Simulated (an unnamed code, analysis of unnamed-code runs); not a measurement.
# V_Cl in Li2ZnCl4 (Fd-3m), charge 0, part 2 of 2

One charge state (0) of a vacancy in Li2ZnCl4 (Fd-3m), run in a cell of 56 host atoms with 1 Cl taken out.

unnamed code; plane-wave PAW DFT, PBEsol; relaxation and single points of a defect supercell.

So far: The structure; Geometry, PBEsol.

## Step 3: Single point on the relaxed structure

Level of this step: plane-wave PAW DFT, PBEsol; single point of a neutral defect supercell on the structure relaxed with PBEsol; PAW set soft_1 (unnamed code).

This run also reports how far each state near the gap is spread, and the spin density at the nuclei.

q0_M1.point/input.yaml reads:

```yaml
crystal:
  checkpoint: "../q0_M1.relax_smeared.run"
  host: checkpoint
basis:
  ecutwfc: 420
  xc_grid: 2
hamiltonian:
  xc: pbesol
  pseudopotentials: { kind: paw, paw: { folder: soft_1 }, xc_functional: pbe }
kpoints:
  mp_grid: { grid: [1, 1, 1] }
magnetization:
  spin_polarized: true
  initial_magnetization: 1
  spin_locking: { lock_magnetization: hard }
scf:
  occupations: { method: fermi_dirac, width: 0.01 }
  max_iter: 60
output:
  forces: true
  eigenvalues: true
  charged_corrections:
    epsilon: 3.24
    static_epsilon: 8.04
    defect_position: [0.378372, 0.621628, 0.621628]
  eigenstates: { localisation: true }
  populations: true
  efg: {}
  band_densities: [{ bands: [v1, v1] }, { bands: [c1, c1] }]
  write_density: true
  write_potential: true
  volumetric_format: npy
  elf: true
checkpoint:
  read: "../q0_M1.relax_smeared.run"
  write: "../q0_M1.point.run"
  compress: false
  write_wavefunctions: false
  write_every: 100000
```

On the command line:

```console
$ dft run input.yaml --threads 4 --pin off --max-ram 7536MiB --backend cpu --events-out ev --progress --plain --runs-dir out
```

Numbers of over 12 decimals in the logs are rounded to 6 here.

What it wrote:

```text
[...]
crystal.checkpoint: the structure is that of <dir>, a `relax` run, at its step 6: its result, under pbesol at a charge of 0 e; 55 atoms read, 0 with a starting moment; crystal.structure_sha256 for this input is
[...]
Crystal: 55 atoms, lattice volume = 1071.315 Å³
Basis set: ecut = 420 eV, 20863 PW (Γ), exchange–correlation on 144×144×144 points (8 copies of the dense FFT grid, shifted against one another)
Bands: 236, of which v1, the nominal top of the filled ones, is band 181 counted from 1 (180 counted from 0)
Symmetry: 1 space group operations
[...]
k-points: 1
[...]
Stability of the state it starts from, as read at its close in the collinear treatment: not read negative (Ritz values of 1 − χ₀K, real part plus size of imaginary part, from 1.1 to 1.1, by its mixing steps under no symmetry); [...]
Starting moments: Σ|m| = 1 μB on 55 of 55 sites; this step starts from the density that it was given
[...]
SCF iter   1: F=—  HF=-62462.039519 eV  |F-HF|=—  |Δ(HF+E_count)|=         —  Δρ=1.82e-6 (↑1.82e-6 ↓1.79e-6)  dr2=8.87e-8  dr2_m=1.28e-10  M=1.000 μB ∫|m|=1.059 μB  β_m=0.30  ethr=7.78e-11  ⟨swp⟩=4.0  Hψ=1153  notcnv=0
[...]
SCF iter   2: F=-62462.039519 eV  HF=-62462.039519 eV  |F-HF|=1.30e-9  |Δ(HF+E_count)|=   3.25e-8  Δρ=5.11e-7 (↑5.11e-7 ↓4.66e-7)  dr2=1.71e-8  dr2_m=6.86e-11  M=1.000 μB ∫|m|=1.059 μB  ethr=2.46e-11  ⟨swp⟩=8.0  Hψ=2555  notcnv=0
SCF 1 converged in 2 iterations: F = -62462.039519 eV  dr2 = 1.71e-8
[...]
SCF converged after 2 iterations
[...]
Magnetization: 1.0000 μB (181.0000 up, 180.0000 down)
Absolute magnetization: 1.0662 μB (∫|ρ↑−ρ↓|, with the PAW one-centre terms)
[...]
Per-site moments (μB) at R_I (Å): [(0.00146398, 0.978658), (0.00204319, 1.010875), (0.000256143, 1.039069), [... 52 left out ...]
Free energy (F): -62462.039519 eV
[...]
Internal energy: -62462.039519 eV  (E = F + TS)
E sigma→0 (E₀):  -62462.039519 eV
Fermi energy:    5.197868 (↑ 5.512779, ↓ 3.782888) eV
[...]
--- Forces (eV/Å), atoms counted from 1 ---
  atom   1  Li     0.00195798    -0.00211862    -0.00224692
  atom   2  Li    -0.00025525     0.00126617     0.00056182
  [... 3 atoms left out ...]
  atom   6  Li     0.00230639    -0.00329079    -0.00248799
  [... 5 atoms left out ...]
  atom  12  Li     0.00344066    -0.00171130    -0.00325792
  [... 9 atoms left out ...]
  atom  22  Zn    -0.00098597    -0.00003919     0.00085096
  [... 6 atoms left out ...]
  atom  29  Cl     0.00037846    -0.00114899    -0.00034166
  [... 2 atoms left out ...]
  atom  32  Cl     0.00104523     0.00344463     0.00167419
  [... 7 atoms left out ...]
  atom  40  Cl     0.00064697     0.00008634    -0.00032727
  [... 4 atoms left out ...]
  atom  45  Cl     0.00160154    -0.00007876     0.00005570
  [... 4 atoms left out ...]
  atom  50  Cl    -0.00305773     0.00374019     0.00025266
  [... 4 atoms left out ...]
  atom  55  Cl    -0.00205563    -0.00115120     0.00334083
  max |Σ_I F_I| component: 5.69e-5 eV/Å
--- PAW observables at the nuclei: V_zz in 10²¹ V/m², potentials from the cell's mean, atoms counted from 1 ---
  atom   1  Li V_zz =    +0.068855   η = 0.6362   by run symmetry: allowed
            electrostatic potential = -165.352120 V   contact ρ = 92.889201 e/Å³   contact ρ_s (e/Å³): all electrons +0.006773, valence +0.006346
  [... 8 lines on atoms farther from the defect left out ...]
  atom   6  Li V_zz =    +0.068992   η = 0.6329   by run symmetry: allowed
[...]
atom  12  Li V_zz =    +0.069164   η = 0.6308   by run symmetry: allowed
[...]
atom  22  Zn V_zz =    +1.150744   η = 0.0165   by run symmetry: allowed
[...]
atom  29  Cl V_zz =   +12.056595   η = 0.0694   by run symmetry: allowed
[...]
atom  32  Cl V_zz =   +11.637346   η = 0.0952   by run symmetry: allowed
[...]
atom  40  Cl V_zz =   +12.065905   η = 0.0687   by run symmetry: allowed
[...]
atom  45  Cl V_zz =   +12.057064   η = 0.0692   by run symmetry: allowed
[...]
atom  50  Cl V_zz =   +11.630742   η = 0.0947   by run symmetry: allowed
[...]
atom  55  Cl V_zz =   +11.644799   η = 0.0945   by run symmetry: allowed
[...]
--- Band table (eV) ---
[...]
--- Löwdin populations: 55 sites ---
  site symbol       q [e]    m [muB]
     0     Li      2.3530     0.0255
     1     Li      2.3498     0.0021
  [... 3 atoms left out ...]
     5     Li      2.3530     0.0256
  [... 5 atoms left out ...]
    11     Li      2.3531     0.0257
  [... 9 atoms left out ...]
    21     Zn     11.0390     0.5168
  [... 6 atoms left out ...]
    28     Cl      7.5964     0.0028
  [... 2 atoms left out ...]
    31     Cl      7.5993     0.0025
  [... 7 atoms left out ...]
    39     Cl      7.5964     0.0027
  [... 4 atoms left out ...]
    44     Cl      7.5965     0.0027
  [... 4 atoms left out ...]
    49     Cl      7.5993     0.0025
  [... 4 atoms left out ...]
    54     Cl      7.5992     0.0025
  spilling = 0.006897 (of n_electrons = 361.000000)
--- Band densities, each state counted as filled ---
  window                                       electrons  max residual (eV)  cut levels
  bands: [v1, v1]                    1.000000 + 1.000000             9.2e-5           0
  bands: [c1, c1]                    1.000000 + 1.000000             4.2e-5           0
```

Run time: 18 s. Hardware: 4 threads of Arm Neoverse V1, shared host; peak memory 1.6 GiB.

From eigenstates.tsv, first k-point; energies on the run's zero. The participation number counts the atoms that a state is spread over, of 55; bands count from 0.

```csv
spin,band,energy (eV),occupation,participation,largest share on,share
down,174,1.806,1.00,17.4,Cl53,0.11
down,175,1.833,1.00,11.3,Cl33,0.19
down,176,1.834,1.00,11.3,Cl53,0.19
down,177,1.939,1.00,35.1,Cl41,0.04
down,178,1.967,1.00,29.4,Cl49,0.08
down,179,1.967,1.00,29.5,Cl53,0.09
down,180,5.591,0.00,5.2,Zn22,0.42
down,181,6.234,0.00,19.4,Zn18,0.10
down,182,6.808,0.00,14.7,Zn22,0.16
down,183,7.863,0.00,17.1,Zn24,0.12
down,184,7.863,0.00,17.1,Zn23,0.14
up,175,1.820,1.00,11.5,Cl33,0.18
up,176,1.821,1.00,11.5,Cl53,0.18
up,177,1.932,1.00,35.2,Cl41,0.04
up,178,1.958,1.00,30.6,Cl49,0.07
up,179,1.958,1.00,30.6,Cl53,0.08
up,180,4.804,1.00,3.3,Zn22,0.54
up,181,6.221,0.00,18.9,Zn18,0.10
up,182,6.624,0.00,16.2,Zn21,0.12
up,183,7.848,0.00,17.1,Zn24,0.15
up,184,7.848,0.00,17.1,Zn23,0.15
up,185,7.900,0.00,17.7,Zn17,0.16
```

Under PBEsol at the zone centre alone, the highest filled state is spin up, spread over 3 of 55 atoms, and the lowest empty one, 0.79 eV above it, is spin down, spread over 5 of 55 atoms.

Löwdin populations of the atoms near the centre, and their excess over far atoms of the same element, which can also hold differences between inequivalent host sites (the log counts sites from 0):

```csv
atom,distance from the centre (Å),electrons,excess
Zn22,2.08,11.039,0.428
Li6,2.75,2.353,0.003
Li1,2.75,2.353,0.003
Li12,2.75,2.353,0.003
Cl32,3.45,7.599,0.003
Cl55,3.46,7.599,0.003
Cl50,3.46,7.599,0.003
Cl45,3.56,7.596,0.000
```

The largest moments in the atoms' spheres: Zn22 0.19, Cl33 0.04, Cl49 0.04, Cl53 0.04, Zn24 0.00, Zn21 0.00 μB.

Isotropic hyperfine couplings from the contact spin densities (Fermi contact term with core polarisation, no dipolar part), the largest:

```csv
atom,isotope,distance from the centre (Å),contact spin density (e/Å³),A (MHz)
Zn22,67Zn,2.08,26.8,1111.5
Cl53,35Cl,3.77,0.968,62.9
Cl49,35Cl,3.76,0.967,62.9
Cl33,35Cl,3.77,0.967,62.8
Zn24,67Zn,5.51,0.921,38.2
Zn21,67Zn,5.50,0.921,38.2
Zn23,67Zn,5.51,0.920,38.2
Cl25,35Cl,7.19,0.272,17.7
Cl26,35Cl,7.19,0.272,17.7
Cl27,35Cl,7.19,0.272,17.7
```

Spin density in the ac plane at fractional y = 0.622, through the centre, with atoms of Li and Cl within 0.45 Å of it.

Ten even steps from '0' (-0.001 e/Å³) to '9' (0.065 e/Å³), each cell a mean:
```
11210000000000000000000000000
12310100000000000000000000000
01113300000000000000000000000
00035200111100000000000000000
00021002343210000000000000000
00000035775321000000000000000
00000258997421000000000000000
00001257986421000000000000000
00001235654321100000000000000
00000122333211000000000000000
00000011111110000000000000000
00000000011000000000000000000
00000000000000000000000000000
00000000000000000000000000000
00000000000000000000000000000
00000000000000000000000000000
00000000000000000000000000000
00000000000000000000000000000
00000000000000000000000000000
00000000000000000000000000000
00000000000000000000000000000
00000000000000000000000000000
00000000000000000000000000000
00000000000000000000000000000
```
Columns run along a (10.2 Å), rows up along c (10.2 Å). Atoms in or near the plane, at fractional coordinates: Li at (0.38, 0.35), Li at (0.88, 0.88), Li at (0.12, 0.12), Li at (0.65, 0.62), Cl at (0.88, 0.12), Cl at (0.37, 0.12), Cl at (0.88, 0.63), Cl at (0.13, 0.37), Cl at (0.63, 0.87), Cl at (0.12, 0.88), Cl at (0.62, 0.38).

Valence density in the ac plane at fractional y = 0.622, through the centre, with atoms of Li and Cl within 0.45 Å of it. It is the smooth field of the valence electrons, not physical close to the nuclei.

Ten steps, logarithmic in the rise over the least value, from '0' (0.0 e/Å³) to '9' (6.2 e/Å³), each cell a mean:
```
23555421011111223444311111111
35677642000001235666531136521
46756652100001246667642169942
35767642100000246767642158732
24565432110000135666531112211
12233222211000013444311122221
10011122211000001121112345542
20000011111000000255213567764
21000001110000000599524676665
21000000000000000488523576764
21100000000000000133112456653
22222110000000012232111233332
23455431000000134555320001111
24666653101211246776531000001
35666763227851357657631000001
25676753139971246766531000001
13566542115631134565421100000
12334321112221112333222222211
11111111245542100011112345432
21254112466764210000123566664
21699413576675310000024676665
21588313576665310000013576764
11133112356654211000012466653
11232211233433222211101234321
```
Columns run along a (10.2 Å), rows up along c (10.2 Å). Atoms in or near the plane, at fractional coordinates: Li at (0.38, 0.35), Li at (0.88, 0.88), Li at (0.12, 0.12), Li at (0.65, 0.62), Cl at (0.88, 0.12), Cl at (0.37, 0.12), Cl at (0.88, 0.63), Cl at (0.13, 0.37), Cl at (0.63, 0.87), Cl at (0.12, 0.88), Cl at (0.62, 0.38).

Electrostatic potential energy in the ac plane at fractional y = 0.622, through the centre, with atoms of Li and Cl within 0.45 Å of it. With pseudopotentials it is smooth inside the atoms' cores, unlike the true potential.

Ten even steps from '_' (-37 eV) to '@' (9 eV), each cell a mean:
```
@@@@##**##%%@@@@@@@@@@@@@@@@@@@@%%%%%%%%@@@@@@@@@@%%%%@@@@
@@**::__..++%%@@@@@@@@@@@@@@@@%%##--::--##@@@@%%**==++##@@
%%==______::%%@@@@@@@@@@@@@@@@%%--______==%%@@%%==__::**%%
@@**..____==%%@@@@@@@@@@@@@@@@%%--______==%%@@%%++::--##@@
@@@@##++**%%@@@@@@@@@@@@@@@@@@@@##==::==##@@@@@@%%####%%@@
@@@@@@@@@@@@@@@@@@@@@@@@@@@@@@@@@@%%%%%%@@@@@@@@@@@@@@@@@@
@@@@@@@@@@@@@@@@@@@@@@@@@@@@@@@@@@@@%%%%@@@@@@@@%%####%%@@
@@@@@@@@@@@@@@@@@@@@@@@@@@@@@@@@%%##++++##%%@@##::....==%%
@@@@@@@@@@@@@@@@@@@@@@@@@@@@@@@@%%++....++%%%%++______::##
@@@@@@@@@@@@@@@@@@@@@@@@@@@@@@@@%%**::::++%%%%**..____--%%
@@@@@@@@@@@@@@@@@@@@@@@@@@@@@@@@@@%%####%%@@@@@@**==++##%%
@@@@@@@@@@@@@@@@@@@@@@@@@@@@@@@@@@@@%%@@@@@@@@@@@@@@@@@@@@
@@@@%%%%##%%@@@@@@@@@@@@@@@@@@@@%%****##@@@@@@@@@@@@@@@@@@
@@%%++....==%%@@@@%%####%%@@@@%%==..__::##@@@@@@@@@@@@@@@@
@@##..______++%%%%##--::++%%@@##..______++@@@@@@@@@@@@@@@@
@@##::____..**@@%%**..__--##@@%%--____..**@@@@@@@@@@@@@@@@
@@@@##====**%%@@@@##++==**%%@@@@%%**++##%%@@@@@@@@@@@@@@@@
@@@@@@@@%%@@@@@@@@@@%%%%%%@@@@@@@@@@@@@@@@@@@@@@@@@@@@@@@@
@@@@@@%%%%@@@@@@@@%%%%%%%%@@@@@@@@@@@@@@@@@@@@@@%%##%%@@@@
@@%%##++**%%@@@@%%++::::==%%@@@@@@@@@@@@@@@@@@##::..::++@@
@@%%==....**%%@@##..____..**@@@@@@@@@@@@@@@@%%==______::%%
@@%%++::::**%%@@##::____..**@@@@@@@@@@@@@@@@@@++______--%%
@@@@%%####%%@@@@@@**----**%%@@@@@@@@@@@@@@@@@@%%++==++##@@
@@@@@@@@@@@@@@@@@@@@@@%%@@@@@@@@@@@@@@@@@@@@@@@@@@%%@@@@@@
```
Columns run along a (10.2 Å; values clipped at the 3rd and 97th percentile), rows up along c (10.2 Å). Atoms in or near the plane, at fractional coordinates: Li at (0.38, 0.35), Li at (0.88, 0.88), Li at (0.12, 0.12), Li at (0.65, 0.62), Cl at (0.88, 0.12), Cl at (0.37, 0.12), Cl at (0.88, 0.63), Cl at (0.13, 0.37), Cl at (0.63, 0.87), Cl at (0.12, 0.88), Cl at (0.62, 0.38).

From the caveats of place-levels on the PBEsol run of this state at the zone centre alone, each cut to its opening words:

- charge 0 (1 μB): its only k-point is the zone centre, where a defect's energies can be off by tenths of an eV or more
- charge 0 (1 μB): its displacements don't fall off away from the defect: farther atoms stand 0.018 Å off the host's places

## Step 4: Outcome

```yaml
charge: 0
total_moment: 1.00 μB, locked in the input
energy_gained_in_the_first_finished_relaxation_of_this_state_as_set_up: 0.48 eV, from the randomly displaced start
largest_displacement_from_the_ideal_sites: 0.23 Å
atoms_nearest_to_the_centre: Zn 2.08, Li 2.75, Li 2.75, Li 2.75, Cl 3.45, Cl 3.46, Cl 3.46 Å
highest_filled_state_at_the_first_k_point: spin up, spread over 3 of 55 atoms
lowest_empty_state_at_the_first_k_point: 0.79 eV above it, spin down, spread over 5 of 55 atoms
largest_contact_hyperfine_coupling: 1112 MHz (67Zn, Zn22)
```

**Reading.** At charge 0 the cell relaxes by 0.48 eV from its start (a figure that depends in part on that start) in its first finished relaxation; after the last one (PBEsol) atoms stand up to 0.23 Å from the ideal sites; at the first k-point the highest filled state is spread over 3 of 55 atoms and the lowest empty one lies 0.79 eV above it. place-levels (PBEsol) holds charge 0 at 1 μB, and puts (+1/0) at 3.46 eV above the valence top, with a gap of 4.19 eV. The energy fell by 0.477 eV from the randomly displaced start; against the sites as typed, Li1 ends farthest off, by 0.23 Å, once the mean shift is taken out. Limits: sampling at the zone centre alone can move energies of charged and open-shell states by tenths of an eV or more in cells of this size; PBEsol makes the gap too small and tends to spread out bound carriers.

[Logs are printed without paths, hosts, clocks, repeated set-up lines and the standing remarks that a program may print on its own settings, such as how far it seeks lower states.]

[Hosts, paths, dates, database ids (printed as entryN), source tags and the programs' standing remarks are cut or masked in the printed files.]

[A defect's name tells the site on which it was built; relaxed atoms can leave that site.]

[For some hosts the program warned that the k-mesh of the response run may be too coarse for force constants and the static dielectric constant; such warnings are not shown here.]
